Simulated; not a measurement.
# The vacancy V_Ce in CeO2 (Fm-3m) at charge −1

Wanted: the geometry of V_Ce at charge −1 in CeO2 (Fm-3m), and the states that it brings. We take a cell of 81 host atoms with 1 Ce taken out.

Calculated with an electronic-structure code; plane-wave PAW DFT, PBEsol+U (5 eV); relaxation and single points of a defect supercell at fixed charge in a uniform background.

In doubt: a part-filled 4f shell, where there is one, can sit in one of many states, so energies may not be the lowest and differences between runs may mislead; derivatives with an open 4f shell can jump between states, which bears on forces and vibrations.

### Step 1. The structure

The cell holds 80 atoms: 26 Ce and 54 O. Cell: a = 11.485 Å, b = 11.485 Å, c = 11.485 Å, α = 60.0°, β = 60.0°, γ = 60.0°. It derives from CeO2 (space group Fm-3m). Nearest the centre at fractional (0.667, 0.333, 0.667): O60 at 2.34 Å, O33 at 2.34 Å, O36 at 2.34 Å, O44 at 2.34 Å, O68 at 2.34 Å, O42 at 2.34 Å, O70 at 2.34 Å, O62 at 2.34 Å. The cell carries charge −1.

As a file:

```xyz
80
Lattice="0.0000 8.1214 8.1214 8.1214 0.0000 8.1214 8.1214 8.1214 0.0000" Properties=species:S:1:pos:R:3 pbc="T T T"
Ce    0.0000    0.0000    0.0000
O     1.3536    1.3536    1.3536
O     4.0607    4.0607    4.0607
Ce    2.7071    2.7071    0.0000
O     4.0607    4.0607    1.3536
O     6.7678    6.7678    4.0607
Ce    5.4143    5.4143    0.0000
O     6.7678    6.7678    1.3536
O     9.4750    9.4750    4.0607
Ce    2.7071    0.0000    2.7071
O     4.0607    1.3536    4.0607
O     6.7678    4.0607    6.7678
Ce    5.4143    2.7071    2.7071
O     6.7678    4.0607    4.0607
O     9.4750    6.7678    6.7678
Ce    8.1214    5.4143    2.7071
O     9.4750    6.7678    4.0607
O    12.1821    9.4750    6.7678
Ce    5.4143    0.0000    5.4143
O     6.7678    1.3536    6.7678
O     9.4750    4.0607    9.4750
Ce    8.1214    2.7071    5.4143
O     9.4750    4.0607    6.7678
O    12.1821    6.7678    9.4750
Ce   10.8286    5.4143    5.4143
O    12.1821    6.7678    6.7678
O    14.8893    9.4750    9.4750
Ce    0.0000    2.7071    2.7071
O     1.3536    4.0607    4.0607
O     4.0607    6.7678    6.7678
Ce    2.7071    5.4143    2.7071
O     4.0607    6.7678    4.0607
O     6.7678    9.4750    6.7678
Ce    5.4143    8.1214    2.7071
O     6.7678    9.4750    4.0607
O     9.4750   12.1821    6.7678
Ce    2.7071    2.7071    5.4143
O     4.0607    4.0607    6.7678
O     6.7678    6.7678    9.4750
Ce    5.4143    5.4143    5.4143
O     6.7678    6.7678    6.7678
O     9.4750    9.4750    9.4750
Ce    8.1214    8.1214    5.4143
O     9.4750    9.4750    6.7678
O    12.1821   12.1821    9.4750
Ce    5.4143    2.7071    8.1214
O     6.7678    4.0607    9.4750
O     9.4750    6.7678   12.1821
Ce    8.1214    5.4143    8.1214
O     9.4750    6.7678    9.4750
O    12.1821    9.4750   12.1821
Ce   10.8286    8.1214    8.1214
O    12.1821    9.4750    9.4750
O    14.8893   12.1821   12.1821
Ce    0.0000    5.4143    5.4143
O     1.3536    6.7678    6.7678
O     4.0607    9.4750    9.4750
Ce    2.7071    8.1214    5.4143
O     4.0607    9.4750    6.7678
O     6.7678   12.1821    9.4750
Ce    5.4143   10.8286    5.4143
O     6.7678   12.1821    6.7678
O     9.4750   14.8893    9.4750
Ce    2.7071    5.4143    8.1214
O     4.0607    6.7678    9.4750
O     6.7678    9.4750   12.1821
Ce    5.4143    8.1214    8.1214
O     6.7678    9.4750    9.4750
O     9.4750   12.1821   12.1821
O     9.4750   12.1821    9.4750
O    12.1821   14.8893   12.1821
Ce    5.4143    5.4143   10.8286
O     6.7678    6.7678   12.1821
O     9.4750    9.4750   14.8893
Ce    8.1214    8.1214   10.8286
O     9.4750    9.4750   12.1821
O    12.1821   12.1821   14.8893
Ce   10.8286   10.8286   10.8286
O    12.1821   12.1821   12.1821
O    14.8893   14.8893   14.8893
```

Known beforehand: the electronic dielectric constant, 6.59, and the static one, 24.95, computed on the host (DFPT, PBEsol+U).

The cell's shortest repeat is 11.5 Å.

Spin is on, and the cell's moment is fixed at 1 μB.

### Step 2. Relaxation, PBEsol+U (5 eV)

Random displacements of about 0.05 Å break the site symmetry at the start, so that the relaxation can reach a distorted minimum if there is one. Forces are taken at the zone centre alone. The cell holds 1 electron more than the neutral one, with a uniform background that keeps it neutral on the whole. The electron count is odd, so at least one spin is unpaired; this run locks the moment at 1 μB.

qm1_M1.relax/input.yaml

```yaml
crystal:
  lattice:
    - [0.0, 2.70713888, 2.70713888]
    - [2.70713888, 0.0, 2.70713888]
    - [2.70713888, 2.70713888, 0.0]
  atoms:
    - { symbol: Ce, position: [0.0, 0.0, 0.0] }
    - { symbol: O, position: [0.25, 0.25, 0.25] }
    - { symbol: O, position: [0.75, 0.75, 0.75] }
  supercell: [3, 3, 3]
  defects: [{ vacancy: 69 }]
total_charge: -1
basis:
  ecutwfc: 420
  xc_grid: 2
hamiltonian:
  xc: pbesol
  hubbard:
    sites: [{ species: Ce, l: f, u_eff: 5.0 }]
    projectors: ortho-atomic
  pseudopotentials: { kind: paw, paw: { folder: soft_1 }, xc_functional: pbe }
kpoints:
  mp_grid: { grid: [1, 1, 1] }
magnetization:
  spin_polarized: true
  initial_magnetization: 1
  spin_locking: { lock_magnetization: hard }
scf:
  occupations: { method: fixed }
  max_iter: 80
output:
  forces: true
  charged_corrections:
    epsilon: 6.59
    static_epsilon: 24.95
    defect_position: [0.666667, 0.333333, 0.666667]
relax:
  f_tol: 0.02
  max_steps: 60
  random_displacement: { amplitude: 0.05, seed: 280 }
checkpoint:
  write: "../qm1_M1.relax.run"
  compress: false
  write_wavefunctions: true
  write_every: 100000
```

Command:

```console
> dft run input.yaml --threads 4 --pin off --max-ram 17899MiB --backend cpu --events-out ev --progress --plain --runs-dir out
```

Numbers of over 12 decimals in the logs are rounded to 6 here.

What it wrote:

```text
[... repeated set-up lines and file paths are left out, and long positions are rounded to six places ...]
Engine: dft, aarch64-unknown-linux-gnu
Pseudopotentials: kind: paw
Pseudopotential: Ce, paw, valence charge 12, recommended cutoff 420 eV (normal), soft_1/Ce.paw
Pseudopotential: O, paw, valence charge 6, recommended cutoff 420 eV (normal), soft_1/O.paw
Functional definition: PBEsol
  exchange = pbesol_x
  correlation = pbesol_c
Crystal: 80 atoms, lattice volume = 1071.335 Å³
Basis set: ecut = 420 eV, 20875 PW (Γ), exchange–correlation on 160×160×160 points (8 copies of the dense FFT grid, shifted against one another)
Bands: 399, of which v1, the nominal top of the filled ones, is band 319 counted from 1 (318 counted from 0)
Symmetry: 1 space group operations
k-points: 1
Non-local potential: Ce, projectors of the file, l = 0: 3, l = 1: 2, l = 2: 2, l = 3: 3
Non-local potential: O, projectors of the file, l = 0: 2, l = 1: 2, l = 2: 1
PAW form: soft (Blöchl's): semilocal exchange-correlation on the pseudo side does not see the compensation charge
PAW frozen core: Ce, regenerated for the run's functional, and the local potential with it (the file was generated under x = pbe(κ = 0.804, μ = 0.219515), c = pbe(β = 0.066725))
PAW frozen core: O, regenerated for the run's functional, and the local potential with it (the file was generated under x = pbe(κ = 0.804, μ = 0.219515), c = pbe(β = 0.066725))
PAW one-centre angular grid: Ce, 590 points (default); XC on 64 Gauss nodes
PAW one-centre angular grid: O, 110 points (default); XC on 64 Gauss nodes
Initial density: superposition of atomic densities (chi_scale 0.1, normalization cell, long waves kept (reshape's long-wave potential 0.38 eV rms))
Starting moments: Σ|m| = 1 μB on 80 of 80 sites
Initial wavefunctions: pseudopotential atomic-orbital guess
Functional: x = pbesol(κ = 0.804, μ = 0.123457), c = pbesol(β = 0.046)
SCF iter   1: F=—  HF=-198975.291340 eV  |F-HF|=—  |Δ(HF+E_count)|=         —  Δρ=4.41e-2 (↑4.12e-2 ↓4.41e-2)  dr2=7.89e1  dr2_m=1.53e-1  M=1.000 μB ∫|m|=1.060 μB  β_m=0.30  ethr=3.10e-3  ⟨swp⟩=4.0  Hψ=2777  notcnv=0  defer=142
preconditioner: auto → Resta (q_TF=auto, 2.502 Å⁻¹)  ε∞=6.5  [insulator: Δε(μ)=0.104 eV  Ē_g=11.709 eV  n_scr=282 (ndim 8)  ℏωp=27.4 eV  f_vac=0.002  ε∞_Penn≈6.5]
spin=Collinear: Resta preconditioning applied to the charge; magnetization (m = ρ↑ − ρ↓) channel mixes plain (no charge-response kernel on spin).
SCF iter   2: F=—  HF=-198963.075485 eV  |F-HF|=—  |Δ(HF+E_count)|=    1.22e1  Δρ=2.79e-2 (↑2.61e-2 ↓2.79e-2)  dr2=2.74e1  dr2_m=1.49e-1  M=1.000 μB ∫|m|=1.098 μB  β_m=0.41  ethr=3.10e-3  ⟨swp⟩=4.0  Hψ=1454  notcnv=0  defer=148
SCF iter   3: F=—  HF=-198963.130298 eV  |F-HF|=—  |Δ(HF+E_count)|=   5.48e-2  Δρ=3.08e-2 (↑2.45e-2 ↓3.08e-2)  dr2=4.62e1  dr2_m=2.21e-1  M=1.000 μB ∫|m|=1.218 μB  β_m=0.37  ethr=3.10e-3  ⟨swp⟩=6.0  Hψ=1269  notcnv=0  defer=147
SCF iter   4: F=—  HF=-198959.742186 eV  |F-HF|=—  |Δ(HF+E_count)|=    3.39e0  Δρ=1.78e-2 (↑1.53e-2 ↓1.78e-2)  dr2=1.63e1  dr2_m=1.02e-1  M=1.000 μB ∫|m|=1.233 μB  β_m=0.43  ethr=3.10e-3  ⟨swp⟩=4.0  Hψ=1129  notcnv=0  defer=152
SCF iter   5: F=—  HF=-198960.235285 eV  |F-HF|=—  |Δ(HF+E_count)|=   4.93e-1  Δρ=1.94e-2 (↑1.60e-2 ↓1.94e-2)  dr2=1.72e1  dr2_m=1.94e-1  M=1.000 μB ∫|m|=1.335 μB  β_m=0.36  ethr=2.55e-3  ⟨swp⟩=3.0  Hψ=1089  notcnv=0  defer=156
SCF iter   6: F=—  HF=-198959.798886 eV  |F-HF|=—  |Δ(HF+E_count)|=   4.36e-1  Δρ=1.72e-2 (↑1.52e-2 ↓1.72e-2)  dr2=1.52e1  dr2_m=1.04e-1  M=1.000 μB ∫|m|=1.289 μB  β_m=0.31  ethr=2.55e-3  ⟨swp⟩=3.0  Hψ=841  notcnv=0  defer=155
SCF iter   7: F=—  HF=-198959.168776 eV  |F-HF|=—  |Δ(HF+E_count)|=   6.30e-1  Δρ=1.31e-2 (↑1.07e-2 ↓1.31e-2)  dr2=7.89e0  dr2_m=1.52e-1  M=1.000 μB ∫|m|=1.277 μB  β_m=0.33  ethr=2.39e-3  ⟨swp⟩=2.0  Hψ=772  notcnv=0  defer=155
SCF iter   8: F=—  HF=-198959.126605 eV  |F-HF|=—  |Δ(HF+E_count)|=   4.22e-2  Δρ=1.16e-2 (↑1.11e-2 ↓1.16e-2)  dr2=7.36e0  dr2_m=7.91e-2  M=1.000 μB ∫|m|=1.446 μB  β_m=0.27  ethr=1.24e-3  ⟨swp⟩=3.5  Hψ=794  notcnv=0  defer=156
SCF iter   9: F=—  HF=-198958.843486 eV  |F-HF|=—  |Δ(HF+E_count)|=   2.83e-1  Δρ=7.64e-3 (↑7.11e-3 ↓7.64e-3)  dr2=1.34e0  dr2_m=2.48e-1  M=1.000 μB ∫|m|=2.123 μB  β_m=0.36  ethr=1.15e-3  ⟨swp⟩=2.0  Hψ=660  notcnv=0  defer=156
SCF iter  10: F=—  HF=-198958.857357 eV  |F-HF|=—  |Δ(HF+E_count)|=   1.39e-2  Δρ=7.02e-3 (↑7.02e-3 ↓6.14e-3)  dr2=1.35e0  dr2_m=1.78e-1  M=1.000 μB ∫|m|=2.151 μB  β_m=0.34  ethr=2.11e-4  ⟨swp⟩=4.0  Hψ=983  notcnv=0  defer=157
SCF iter  11: F=—  HF=-198958.894104 eV  |F-HF|=—  |Δ(HF+E_count)|=   3.67e-2  Δρ=6.66e-3 (↑6.66e-3 ↓4.68e-3)  dr2=4.92e-1  dr2_m=2.25e-1  M=1.000 μB ∫|m|=2.509 μB  β_m=0.20  ethr=2.11e-4  ⟨swp⟩=3.5  Hψ=809  notcnv=0  defer=157
SCF iter  12: F=—  HF=-198958.954944 eV  |F-HF|=—  |Δ(HF+E_count)|=   6.08e-2  Δρ=5.70e-3 (↑5.70e-3 ↓4.52e-3)  dr2=4.48e-1  dr2_m=1.67e-1  M=1.000 μB ∫|m|=2.619 μB  β_m=0.20  ethr=7.72e-5  ⟨swp⟩=2.5  Hψ=862  notcnv=0  defer=157
SCF iter  13: F=—  HF=-198959.012869 eV  |F-HF|=—  |Δ(HF+E_count)|=   5.79e-2  Δρ=3.98e-3 (↑3.98e-3 ↓1.94e-3)  dr2=2.04e-1  dr2_m=5.71e-2  M=1.000 μB ∫|m|=2.802 μB  β_m=0.28  ethr=7.03e-5  ⟨swp⟩=4.0  Hψ=918  notcnv=0  defer=157
SCF iter  14: F=—  HF=-198959.032128 eV  |F-HF|=—  |Δ(HF+E_count)|=   1.93e-2  Δρ=2.68e-3 (↑2.68e-3 ↓1.50e-3)  dr2=1.02e-1  dr2_m=2.68e-2  M=1.000 μB ∫|m|=2.950 μB  β_m=0.38  ethr=3.20e-5  ⟨swp⟩=4.0  Hψ=1098  notcnv=0  defer=157
SCF iter  15: F=—  HF=-198959.031841 eV  |F-HF|=—  |Δ(HF+E_count)|=   2.87e-4  Δρ=2.19e-3 (↑2.19e-3 ↓9.92e-4)  dr2=5.71e-2  dr2_m=1.76e-2  M=1.000 μB ∫|m|=2.949 μB  β_m=0.59  ethr=1.60e-5  ⟨swp⟩=3.5  Hψ=833  notcnv=0  defer=157
SCF iter  16: F=—  HF=-198959.038108 eV  |F-HF|=—  |Δ(HF+E_count)|=   6.27e-3  Δρ=1.23e-3 (↑1.22e-3 ↓1.23e-3)  dr2=3.66e-2  dr2_m=8.54e-3  M=1.000 μB ∫|m|=3.014 μB  β_m=0.61  ethr=8.96e-6  ⟨swp⟩=4.5  Hψ=1173  notcnv=0  defer=157
SCF iter  17: F=—  HF=-198959.039269 eV  |F-HF|=—  |Δ(HF+E_count)|=   1.16e-3  Δρ=9.85e-4 (↑9.85e-4 ↓9.34e-4)  dr2=2.91e-2  dr2_m=3.00e-3  M=1.000 μB ∫|m|=3.042 μB  β_m=0.54  ethr=5.74e-6  ⟨swp⟩=4.0  Hψ=1187  notcnv=0  defer=157
SCF iter  18: F=—  HF=-198959.038858 eV  |F-HF|=—  |Δ(HF+E_count)|=   4.11e-4  Δρ=8.20e-4 (↑8.20e-4 ↓7.15e-4)  dr2=1.21e-2  dr2_m=3.64e-3  M=1.000 μB ∫|m|=3.064 μB  β_m=0.64  ethr=4.57e-6  ⟨swp⟩=3.5  Hψ=871  notcnv=0  defer=157
SCF iter  19: F=—  HF=-198959.041582 eV  |F-HF|=—  |Δ(HF+E_count)|=   2.72e-3  Δρ=1.39e-3 (↑1.10e-3 ↓1.39e-3)  dr2=6.37e-2  dr2_m=5.17e-3  M=1.000 μB ∫|m|=3.076 μB  β_m=0.36  ethr=1.91e-6  ⟨swp⟩=4.0  Hψ=1182  notcnv=0  defer=157  recentre
[...]
relax step   8: F+E_penalty+E_count = -198961.05142756 eV  Δ(F+E_penalty+E_count) = +2.811e-3 eV  max|allowed force component| = 1.175e-1 eV/Å  Δτ_max = 0.0219 Å  (18 SCF iters, dr2 threshold 7.50e-7 eV, rejected (line search))
relax step   9: F+E_penalty+E_count = -198961.05609178 eV  Δ(F+E_penalty+E_count) = -1.853e-3 eV  max|allowed force component| = 2.139e-2 eV/Å  Δτ_max = 0.0106 Å  (20 SCF iters, accepted)
relax step  10: F+E_penalty+E_count = -198961.05681805 eV  Δ(F+E_penalty+E_count) = -7.263e-4 eV  max|allowed force component| = 3.030e-2 eV/Å  Δτ_max = 0.0080 Å  (20 SCF iters, accepted)
relax step  11: F+E_penalty+E_count = -198961.05676947 eV  Δ(F+E_penalty+E_count) = +4.858e-5 eV  max|allowed force component| = 8.423e-2 eV/Å  Δτ_max = 0.0368 Å  (21 SCF iters, rejected (line search))
relax step  12: F+E_penalty+E_count = -198961.05870731 eV  Δ(F+E_penalty+E_count) = -1.889e-3 eV  max|allowed force component| = 3.282e-2 eV/Å  Δτ_max = 0.0146 Å  (23 SCF iters, accepted)
relax step  13: F+E_penalty+E_count = -198961.06010967 eV  Δ(F+E_penalty+E_count) = -1.402e-3 eV  max|allowed force component| = 3.788e-2 eV/Å  Δτ_max = 0.0183 Å  (18 SCF iters, dr2 threshold 1.08e-6 eV, accepted)
relax step  14: F+E_penalty+E_count = -198961.05915350 eV  Δ(F+E_penalty+E_count) = +9.562e-4 eV  max|allowed force component| = 6.618e-2 eV/Å  Δτ_max = 0.0149 Å  (17 SCF iters, dr2 threshold 1.44e-6 eV, rejected (line search))
relax step  15: F+E_penalty+E_count = -198961.06075211 eV  Δ(F+E_penalty+E_count) = -6.424e-4 eV  max|allowed force component| = 3.353e-2 eV/Å  Δτ_max = 0.0073 Å  (20 SCF iters, accepted)
relax step  16: F+E_penalty+E_count = -198961.06118384 eV  Δ(F+E_penalty+E_count) = -4.317e-4 eV  max|allowed force component| = 8.590e-3 eV/Å  Δτ_max = 0.0041 Å  (17 SCF iters, dr2 threshold 8.81e-7 eV, accepted)
iter 1 solved again at ethr=1.28e-11 eV; its pass at ethr=3.10e-3 eV (dr2=8.18e-8 eV) is discarded
SCF iter   1: F=—  HF=-198961.061184 eV  |F-HF|=—  |Δ(HF+E_count)|=         —  Δρ=2.05e-6 (↑7.90e-7 ↓2.05e-6)  dr2=8.12e-8  dr2_m=9.87e-9  M=1.000 μB ∫|m|=2.821 μB  β_m=0.30  ethr=1.28e-11  ⟨swp⟩=1.0  Hψ=1940  notcnv=0  defer=155
SCF iter   2: F=-198961.061184 eV  HF=-198961.061184 eV  |F-HF|=9.11e-9  |Δ(HF+E_count)|=   2.44e-9  Δρ=8.61e-7 (↑8.61e-7 ↓8.39e-7)  dr2=1.83e-8  dr2_m=2.40e-9  M=1.000 μB ∫|m|=2.821 μB  ethr=1.28e-11  ⟨swp⟩=4.0  Hψ=1910  notcnv=0
SCF 17 converged in 2 iterations: F = -198961.061184 eV  dr2 = 1.83e-8
relax step  17: F+E_penalty+E_count = -198961.06118389 eV  Δ(F+E_penalty+E_count) = -5.020e-8 eV  max|allowed force component| = 8.586e-3 eV/Å  Δτ_max = 0.0000 Å  (2 SCF iters, accepted)
NSCF: frozen V_eff on 1 k-points
the band table was solved once a step of the walk had ended and its energy, with any forces and stress, was formed, with the checks that follow a solve (3460 applications of the Hamiltonian). They found nothing against the state; [...]
SCF converged after 2 iterations
Magnetization: 1.0000 μB (319.0000 up, 318.0000 down)
Absolute magnetization: 2.8628 μB (∫|ρ↑−ρ↓|, with the PAW one-centre terms)
Spin contamination: 1.0024 ħ² per cell (⟨S²⟩ above its minimum at these occupations)
Per-site moments (μB) at R_I (Å): [(0.000546916, 0.950156), (0.00538626, 0.959954), (0.000927377, 0.964946), [... 77 left out ...]
Free energy (F): -198961.061184 eV
Harris-Foulkes:  -198961.061184 eV  (|F-HF|=9.11e-9)
Internal energy: -198961.061184 eV  (E = F + TS)
E sigma→0 (E₀):  -198961.061184 eV
Fermi energy:    10.488905 (↑ 10.434158, ↓ 10.488905) eV
--- Per-component energies (eV) ---
  E_band       = 178.816545
  E_kinetic    = 15472.271536
  E_local      = -26001.045117  (includes V_loc(G=0)·N_el)
  E_nonlocal   = 5161.877864
  E_hartree    = 9690.777740
  E_xc         = -7756.541098
  E_vxc        = -9554.784431  (∫ρ·V_xc dr)
  E_hubbard    = 46.137886  (on-site DFT+U / exact-exchange correction)
  E_vhub       = 42.058055  (the Hubbard potential's part of the band-sum identity)
  E_paw        = -150892.700514  (= ΣΔE_a)
  E_vpaw       = -4323.158335  (= ΣTr[D̂ρ^β])
  E_aug_tail   = 0.041363  (compensation charges beyond the density's cutoff)
  E_ewald      = -44689.658479
  E_core_change = 7.777637  (= ΣΔE_core)
  E_smearing   = -0.000000  (= −TS)
  E_closure    = 0.000000  (closes the sum)
  E_deformation_potential = -21.521344  (in the stress; not in F)
  Σ components = -198961.061184   (vs F -198961.061184, Δ=0.00e0)
--- Forces (eV/Å), atoms counted from 1 ---
  atom   1  Ce    -0.00318695     0.00146452     0.00409736
  atom   2  O     -0.00077470    -0.00100887     0.00103795
  [... 30 atoms left out ...]
  atom  33  O     -0.00014578     0.00426242     0.00179988
  [... 2 atoms left out ...]
  atom  36  O     -0.00348073    -0.00002330     0.00167512
  [... 5 atoms left out ...]
  atom  42  O     -0.00465141     0.00134296    -0.00104123
  [... 1 atom left out ...]
  atom  44  O     -0.00255294     0.00089736     0.00206705
  [... 15 atoms left out ...]
  atom  60  O      0.00298634    -0.00403014    -0.00375521
  [... 1 atom left out ...]
  atom  62  O      0.00261471    -0.00033673    -0.00356689
  [... 1 atom left out ...]
  atom  64  Ce     0.00215238     0.00178334     0.00669103
  [... 3 atoms left out ...]
  atom  68  O      0.00188147    -0.00372435    -0.00016415
  [... 1 atom left out ...]
  atom  70  O      0.00088810     0.00196542    -0.00008935
  [... 7 atoms left out ...]
  atom  78  Ce     0.00356859    -0.00277905     0.00741359
  [... 2 atoms left out ...]
  max |Σ_I F_I| component: 3.99e-5 eV/Å
--- Charged-cell corrections in eV (Makov–Payne, q = -1.000 e, ε = 24.950) ---
  F (periodic)     = -198961.061184  (uncorrected; the corrections below are reported, never added to it)
  E_corr1          = +0.081455  (monopole, q²α_M/2εL)
  F Makov-Payne    = -198960.979729  (F + E_corr1; no measured alignment; for a localised charge, not one spread in a band: unchecked)
  no potential alignment in this run, which stands beside a crystal: run the host's input off dft write-host-input, and read the two finished runs by dft place-levels (neither reads a slab, a wire or a sheet, whose cell leaves a vacuum)
--- Band table (eV) ---
  k-point 0 ↑: bands = ["-23.0905", "-22.9771", "-22.9593", "-22.9575", [... 391 left out ...] "13.0958", "13.0965", "13.1015", "13.1024"]
  k-point 0 ↓: bands = ["-23.0908", "-22.9777", "-22.9585", "-22.9584", [... 391 left out ...] "13.0932", "13.0943", "13.0964", "13.1005"]
Occupation matrices written to <dir>
--- The result so far, ahead of a search for a lower minimum behind the relaxation; the run's own can be another ---
--- Relaxed structure (17 steps of the walk, 12 accepted, 0 SCFs on fresh bases) ---
  F+E_penalty+E_count = -198961.06118389 eV   max|allowed force component| = 8.586e-3 eV/Å
  atoms:
    - { symbol: Ce, position: [0.000879, -0.000824, 0.000281] }
    - { symbol: O, position: [0.084109, 0.081111, 0.083270] }
    [... 30 atoms left out ...]
    - { symbol: O, position: [0.580686, 0.246612, 0.579503] }
    [... 2 atoms left out ...]
    - { symbol: O, position: [0.575842, 0.241577, 0.940641] }
    [... 5 atoms left out ...]
    - { symbol: O, position: [0.580775, 0.594366, 0.579543] }
    [... 1 atom left out ...]
    - { symbol: O, position: [0.401222, 0.421210, 0.755646] }
    [... 15 atoms left out ...]
    - { symbol: O, position: [0.928913, 0.246380, 0.579440] }
    [... 1 atom left out ...]
    - { symbol: O, position: [0.755612, 0.067243, 0.755457] }
    [... 1 atom left out ...]
    - { symbol: Ce, position: [0.664838, 0.330520, 0.000118] }
    [... 3 atoms left out ...]
    - { symbol: O, position: [0.757364, 0.422889, 0.395803] }
    [... 1 atom left out ...]
    - { symbol: O, position: [0.753643, 0.419258, 0.752986] }
    [... 7 atoms left out ...]
    - { symbol: Ce, position: [0.666986, 0.665027, 0.666504] }
    [... 82 atoms left out ...]
```

It took 16 min on 4 threads of Arm Neoverse V2, shared host; peak memory 2.7 GiB; 62 min of CPU time.

(Continued in part 2 of 2.)

[Logs are printed without paths, hosts, clocks, repeated set-up lines and the standing remarks that a program may print on its own settings, such as how far it seeks lower states.]

[Hosts, paths, dates, database ids (printed as entryN), source tags and the programs' standing remarks are cut or masked in the printed files.]

[A defect's name tells the site on which it was built; relaxed atoms can leave that site.]

[For some hosts the program warned that the k-mesh of the response run may be too coarse for force constants and the static dielectric constant; such warnings are not shown here.]
